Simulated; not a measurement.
# The hydrogen on a lattice site H_O in SiO2 (P3_221) at charge +2, part 2 of 2

Wanted: the geometry of H_O at charge +2 in SiO2 (P3_221), and the states that it brings. We take a cell of 72 host atoms with 1 O taken out and 1 H put in.

Plane-wave PAW DFT, PBEsol; relaxation and single points of a defect supercell at fixed charge in a uniform background.

So far: The structure; Geometry, PBEsol.

### Step 2. Geometry, PBEsol (continued)

Level of this step: plane-wave PAW DFT, PBEsol; relaxation of all atoms of a defect supercell at fixed charge in a uniform background.

The steps of the relaxation:

| step | energy less that of the first step (eV) | largest force component (eV/Å) |
| --- | --- | --- |
| 1 | 0.0000 | 3.7024 |
| 2 | -1.5527 | 2.4161 |
| 3 | -2.6316 | 0.7325 |
| 4 | -2.7193 | 0.3577 |
| 5 | -2.7287 | 0.0861 |
| 6 | -2.7302 | 0.0548 |
| 7 | -2.7337 | 0.0789 |
| 8 | -2.7346 | 0.0648 |
| 9 | -2.7350 | 0.0192 |
| 10 | -2.7350 | 0.0192 |

The atoms that moved most (Å, from the sites as typed, ahead of the random displacement, the mean shift of all atoms taken out):

```csv
atom,dx,dy,dz,length
O25,0.123,-0.128,0.177,0.251
H5,0.070,-0.114,-0.116,0.177
O15,-0.080,0.096,-0.086,0.152
O4,0.060,-0.098,0.071,0.135
O23,0.022,-0.076,-0.073,0.108
Si11,0.032,-0.096,0.005,0.101
O35,0.018,0.072,0.046,0.087
O18,-0.071,0.012,-0.040,0.082
```

The largest force component ends at 0.0192 eV/Å, within the tolerance of 0.02 eV/Å. The energy fell by 2.74 eV, counted from the randomly displaced start.

Neighbours of H5 at the end:

```
atom  distance (Å)
Si11         1.645
Si21         1.688
  O7         2.519
 O17         2.540
 O25         2.547
  O4         2.549
 O27         2.559
 O15         2.579
```

### Step 3. Single point on the relaxed structure

The relaxed structure is kept and the sampling changed to a 2×2×2 shifted mesh. This run also reports how far each state near the gap is spread, and the spin density at the nuclei.

The sampling is now a 2×2×2 shifted mesh.

File qp2_M1.point/input.yaml:

```yaml
crystal:
  checkpoint: "../qp2_M1.relax_smeared.run"
  host: checkpoint
total_charge: 2
basis:
  ecutwfc: 420
  xc_grid: 2
hamiltonian:
  xc: pbesol
kpoints:
  mp_grid: { grid: [2, 2, 2], shift: [0.5, 0.5, 0.5] }
magnetization:
  spin_polarized: true
  initial_magnetization: 1
  spin_locking: { lock_magnetization: hard }
scf:
  occupations: { method: fermi_dirac, width: 0.01 }
  max_iter: 80
output:
  forces: true
  eigenvalues: true
  charged_corrections:
    epsilon: [2.49, 2.49, 2.52]
    static_epsilon: [4.62, 4.62, 4.85]
    defect_position: [0.293451, 0.427731, 0.440576]
  eigenstates: { localisation: true }
  populations: true
  efg: {}
checkpoint:
  read: "../qp2_M1.relax_smeared.run"
  write: "../qp2_M1.point.run"
  compress: false
  write_wavefunctions: false
  write_every: 100000
```

Started as:

```
$ dft run input.yaml --threads 8 --pin off --max-ram 22609MiB --backend cpu --events-out ev --progress --plain --runs-dir out
```

Numbers of over 12 decimals in the logs are rounded to 6 here.

Log:

```text
[...]
crystal.checkpoint: the structure is that of <dir>, a `relax` run, at its step 10: its result, under pbesol at a charge of 2 e; 72 atoms read, 0 with a starting moment; crystal.structure_sha256 for this input is
[...]
Crystal: 72 atoms, lattice volume = 922.944 Å³
Basis set: ecut = 420 eV, 18049 PW (Γ), exchange–correlation on 144×144×150 points (8 copies of the dense FFT grid, shifted against one another)
Bands: 261, of which v1, the nominal top of the filled ones, is band 189 counted from 1 (188 counted from 0)
Symmetry: 1 space group operations
[...]
k-points: 4 of 8 (time reversal used)
[...]
Starting moments: Σ|m| = 1 μB on 72 of 72 sites; this step starts from the density that it was given
[...]
SCF iter   1: F=—  HF=-41377.846764 eV  |F-HF|=—  |Δ(HF+E_count)|=         —  Δρ=1.03e-3 (↑5.01e-5 ↓1.03e-3)  dr2=1.16e-2  dr2_m=2.24e-3  M=1.000 μB ∫|m|=1.095 μB  β_m=0.30  ethr=3.31e-6  ⟨swp⟩=6.6  Hψ=15838  notcnv=0
[...]
spin=Collinear: Kerker preconditioning applied to the charge; magnetization (m = ρ↑ − ρ↓) channel mixes plain (no charge-response kernel on spin).
SCF iter   2: F=—  HF=-41377.845865 eV  |F-HF|=—  |Δ(HF+E_count)|=   8.98e-4  Δρ=5.07e-4 (↑1.29e-4 ↓5.07e-4)  dr2=2.86e-3  dr2_m=6.53e-4  M=1.000 μB ∫|m|=1.094 μB  β_m=0.40  ethr=3.09e-6  ⟨swp⟩=1.0  Hψ=2088  notcnv=0
[...]
SCF iter  19: F=-41377.844229 eV  HF=-41377.844229 eV  |F-HF|=4.66e-10  |Δ(HF+E_count)|=  1.02e-10  Δρ=1.05e-7 (↑8.75e-8 ↓1.05e-7)  dr2=9.16e-10  dr2_m=2.92e-11  M=1.000 μB ∫|m|=1.093 μB  ethr=1.40e-12  ⟨swp⟩=2.0  Hψ=3627  notcnv=0
SCF 1 converged in 19 iterations: F = -41377.844229 eV  dr2 = 9.16e-10
[...]
SCF converged after 19 iterations
Stability checked in part: among states of this total moment the steps that led to this state did not find it unstable. No probe was made; neither looks for a lower state of another moment (fixed_total_moment; see scf.lower_state_search)
Magnetization: 1.0000 μB (189.0000 up, 188.0000 down)
Absolute magnetization: 1.0932 μB (∫|ρ↑−ρ↓|, with the PAW one-centre terms)
[...]
Per-site moments (μB) at R_I (Å): [(-0.000162345, 0.665734), (-0.000408509, 0.667991), (-0.000193091, 0.665817), [... 69 left out ...]
Free energy (F): -41377.844229 eV
[...]
Internal energy: -41377.830707 eV  (E = F + TS)
E sigma→0 (E₀):  -41377.837468 eV
Entropy (-TS):   -0.013522 eV (-0.188 meV/atom)
Fermi energy:    2.179105 (↑ 4.455467, ↓ 2.178935) eV
[...]
--- Forces (eV/Å), atoms counted from 1 ---
  atom   1  Si     0.01495599    -0.02003670     0.03665452
  atom   2  Si     0.00611448    -0.02955407    -0.03344861
  [... 1 atom left out ...]
  atom   4  O     -0.00570837     0.00926837    -0.00589211
  atom   5  H     -0.00182511     0.00104988    -0.00004975
  [... 1 atom left out ...]
  atom   7  O     -0.00040658    -0.00211605    -0.00402181
  [... 3 atoms left out ...]
  atom  11  Si     0.02846004    -0.00773400     0.01391777
  [... 3 atoms left out ...]
  atom  15  O     -0.01857770     0.00431051     0.00363650
  [... 1 atom left out ...]
  atom  17  O     -0.01311067     0.00309927    -0.01361003
  [... 3 atoms left out ...]
  atom  21  Si     0.00784846    -0.01360851    -0.00468177
  [... 3 atoms left out ...]
  atom  25  O     -0.00056330     0.01079055     0.01150349
  [... 1 atom left out ...]
  atom  27  O      0.00507310     0.00215327    -0.00148658
  [... 8 atoms left out ...]
  atom  36  O      0.00680645    -0.00369443     0.00908234
  [... 36 atoms left out ...]
  max |Σ_I F_I| component: 3.71e-6 eV/Å
--- PAW observables at the nuclei: V_zz in 10²¹ V/m², potentials from the cell's mean, atoms counted from 1 ---
  [... 6 lines on atoms farther from the defect left out ...]
  atom   4  O  V_zz =    +9.133310   η = 0.0766   by run symmetry: allowed
            electrostatic potential = -617.998614 V   contact ρ = 2140.505557 e/Å³   contact ρ_s (e/Å³): all electrons -0.000821, valence +0.002484
  atom   5  H  V_zz =    +1.605529   η = 0.0958   by run symmetry: allowed
[...]
atom   7  O  V_zz =    +9.355287   η = 0.2103   by run symmetry: allowed
[...]
atom  11  Si V_zz =    +6.066732   η = 0.1215   by run symmetry: allowed
[...]
atom  15  O  V_zz =    +9.589958   η = 0.3216   by run symmetry: allowed
[...]
atom  17  O  V_zz =    +9.314231   η = 0.3582   by run symmetry: allowed
[...]
atom  21  Si V_zz =    +6.970888   η = 0.1803   by run symmetry: allowed
[...]
atom  25  O  V_zz =    +9.683353   η = 0.2379   by run symmetry: allowed
[...]
atom  27  O  V_zz =    +9.274753   η = 0.1529   by run symmetry: allowed
[...]
atom  36  O  V_zz =    +8.848437   η = 0.1925   by run symmetry: allowed
[...]
F Makov-Payne    = n/a  (the rows are of the electrons' constant alone; dft place-levels tells what screens the charge)
[...]
--- Band table (eV; the first three rows and the last of 8) ---
[...]
[... further k-points left out ...]
--- Löwdin populations: 72 sites ---
  site symbol       q [e]    m [muB]
     0     Si      2.2157    -0.0015
     1     Si      2.2187    -0.0032
  [... 1 atom left out ...]
     3      O      6.7440     0.0022
     4      H      1.1794     0.0003
  [... 1 atom left out ...]
     6      O      6.7474     0.0016
  [... 3 atoms left out ...]
    10     Si      2.2998    -0.0003
  [... 3 atoms left out ...]
    14      O      6.7464     0.0021
  [... 1 atom left out ...]
    16      O      6.7451     0.0032
  [... 3 atoms left out ...]
    20     Si      2.2828    -0.0002
  [... 3 atoms left out ...]
    24      O      6.7423     0.0022
  [... 1 atom left out ...]
    26      O      6.7394     0.0016
  [... 8 atoms left out ...]
    35      O      6.7552     0.0294
  [... 36 atoms left out ...]
  spilling = 0.013671 (of n_electrons = 377.000000)
```

Elapsed: 2.8 min, on 8 threads of Arm Neoverse V2, shared host; peak memory 7.9 GiB.

In the SCF lines HF is the Harris–Foulkes energy and dr2 the Hartree energy of the density residual, in eV; the loop may stop once dr2 is under the threshold and the program's other checks hold. Hψ counts applications of the Hamiltonian.

Under PBEsol at a 2×2×2 shifted mesh the largest force component on this structure is 0.06 eV/Å.

States next to the filling edge at the first k-point, on the run's own zero (eigenstates.tsv). The participation number counts the atoms that a state is spread over, of 72; bands count from 0.

```
spin  band  energy (eV)  occupation  participation  largest share on  share
down   183        2.053        1.00           37.5               O62   0.06
down   184        2.078        1.00           35.3                O8   0.05
down   185        2.088        1.00           27.2               O52   0.07
down   186        2.143        0.97           36.3               O34   0.05
down   187        2.174        0.62           35.8               O34   0.05
down   188        2.185        0.35           32.8               O72   0.06
down   189        6.790        0.00            6.5                H5   0.26
down   190        8.723        0.00           64.0                H5   0.04
down   191        9.263        0.00           34.3                H5   0.11
down   192        9.443        0.00           40.2                H5   0.08
down   193        9.584        0.00           35.1                H5   0.08
  up   183        2.005        1.00           38.9               O51   0.05
  up   184        2.030        1.00           34.8               O68   0.07
  up   185        2.036        1.00           35.7               O52   0.06
  up   186        2.091        1.00           34.4               O34   0.06
  up   187        2.117        1.00           38.1               O40   0.04
  up   188        2.124        1.00           35.5               O61   0.05
  up   189        6.789        0.00            6.5                H5   0.26
  up   190        8.713        0.00           64.2                H5   0.04
  up   191        9.255        0.00           34.9                H5   0.11
  up   192        9.434        0.00           41.4                H5   0.08
  up   193        9.576        0.00           35.4                H5   0.08
```

Löwdin populations of the atoms near the centre, and their excess over far atoms of the same element, which can also hold differences between inequivalent host sites (the log counts sites from 0):

```csv
atom,distance from the centre (Å),electrons,excess
H5,0.18,1.179,-
Si21,1.68,2.283,0.065
Si11,1.72,2.300,0.082
O25,2.43,6.742,-0.008
O15,2.56,6.746,-0.004
O17,2.58,6.745,-0.006
O4,2.60,6.744,-0.007
O27,2.60,6.739,-0.011
```

The atoms' spheres hold 0.78 of the 1 μB, none over 0.04 μB.

Isotropic hyperfine couplings from the contact spin densities (Fermi contact term with core polarisation, no dipolar part), the largest:

| atom | isotope | distance from the centre (Å) | contact spin density (e/Å³) | A (MHz) |
| --- | --- | --- | --- | --- |
| Si66 | 29Si | 5.89 | -0.0363 | 4.8 |
| Si57 | 29Si | 4.19 | -0.0342 | 4.5 |
| Si65 | 29Si | 4.22 | -0.0321 | 4.2 |
| Si28 | 29Si | 5.72 | -0.0312 | 4.1 |
| Si38 | 29Si | 6.64 | -0.0296 | 3.9 |
| Si37 | 29Si | 4.54 | -0.0290 | 3.8 |
| Si19 | 29Si | 5.97 | -0.0283 | 3.7 |
| Si47 | 29Si | 4.73 | -0.0271 | 3.6 |
| Si56 | 29Si | 6.37 | -0.0259 | 3.4 |
| Si30 | 29Si | 4.43 | -0.0249 | 3.3 |

From the caveats of place-levels on the PBEsol run of this state at a 2×2×2 shifted mesh, each cut to its opening words:

- charge +2 (1 μB): it parts from the run at its places by a charge that spreads by about 2.2 Å along one vector (1.5 Å or more is wide), by its potential at epsilon [2.49, 2.49, [...]
- charge +2 (1 μB): a band-filling correction moves a carrier to the host's band edge, which changes its energy by -0.786 eV
- charge +2 (1 μB): its alignment with the host at atomic sites is doubtful: the mean over the far sites moves by +0.1165 eV from their farther parts to their nearer, more than [...]
- charge +2 (1 μB): its displacements don't fall off away from the defect: farther atoms stand 0.029 Å off the host's places

### Step 4. Summary of results

| Quantity | Value |
| --- | --- |
| charge | +2 |
| total moment | 1.00 μB, locked in the input |
| energy gained in the first finished relaxation of this state as set up | 2.74 eV, from the randomly displaced start |
| largest displacement from the ideal sites | 0.25 Å |
| neighbours of H5 | Si 1.65, Si 1.69, O 2.52, O 2.54, O 2.55, O 2.55, O 2.56, O 2.58 Å |
| move of H5 off its site | 0.18 Å |
| states at the filling edge | filled in part |

At charge +2 the cell relaxes by 2.74 eV from its start (a figure that depends in part on that start) in its first finished relaxation; after the last one (PBEsol) atoms stand up to 0.25 Å from the ideal sites. place-levels (PBEsol) holds charge +2 at 1 μB, and puts (+2/+1) at 0.00 eV (with band filling) above the valence top, with a gap of 5.72 eV. The energy fell by 2.735 eV from the randomly displaced start; against the sites as typed, O25 ends farthest off, by 0.25 Å, once the mean shift is taken out. Against a neutral run at the same places, place-levels reads the difference in charge as wide (2.18 Å where it is widest against the cell, wide from 1.48 Å); the carrier so read can be that of either run. Under PBEsol at a 2×2×2 shifted mesh, some levels at the filling edge are filled in part, under a smearing of 0.01 eV. Under PBEsol at a 2×2×2 shifted mesh, the place-levels run that reads this state adds a band-filling term of -0.79 eV, which it does where it finds carriers beyond a band edge of the host. Under PBEsol the spin or a carrier reads as spread out; as far as it is, those hyperfine couplings shrink as the cell grows and aren't those of a centre alone. Fixed occupations did not converge here, and a width of 0.01 eV did. Keep in mind: PBEsol makes the gap too small and tends to spread out bound carriers.

[Logs are printed without paths, hosts, clocks, repeated set-up lines and the standing remarks that a program may print on its own settings, such as how far it seeks lower states.]

[Hosts, paths, dates, database ids (printed as entryN), source tags and the programs' standing remarks are cut or masked in the printed files.]

[A defect's name tells the site on which it was built; relaxed atoms can leave that site.]

[For some hosts the program warned that the k-mesh of the response run may be too coarse for force constants and the static dielectric constant; such warnings are not shown here.]
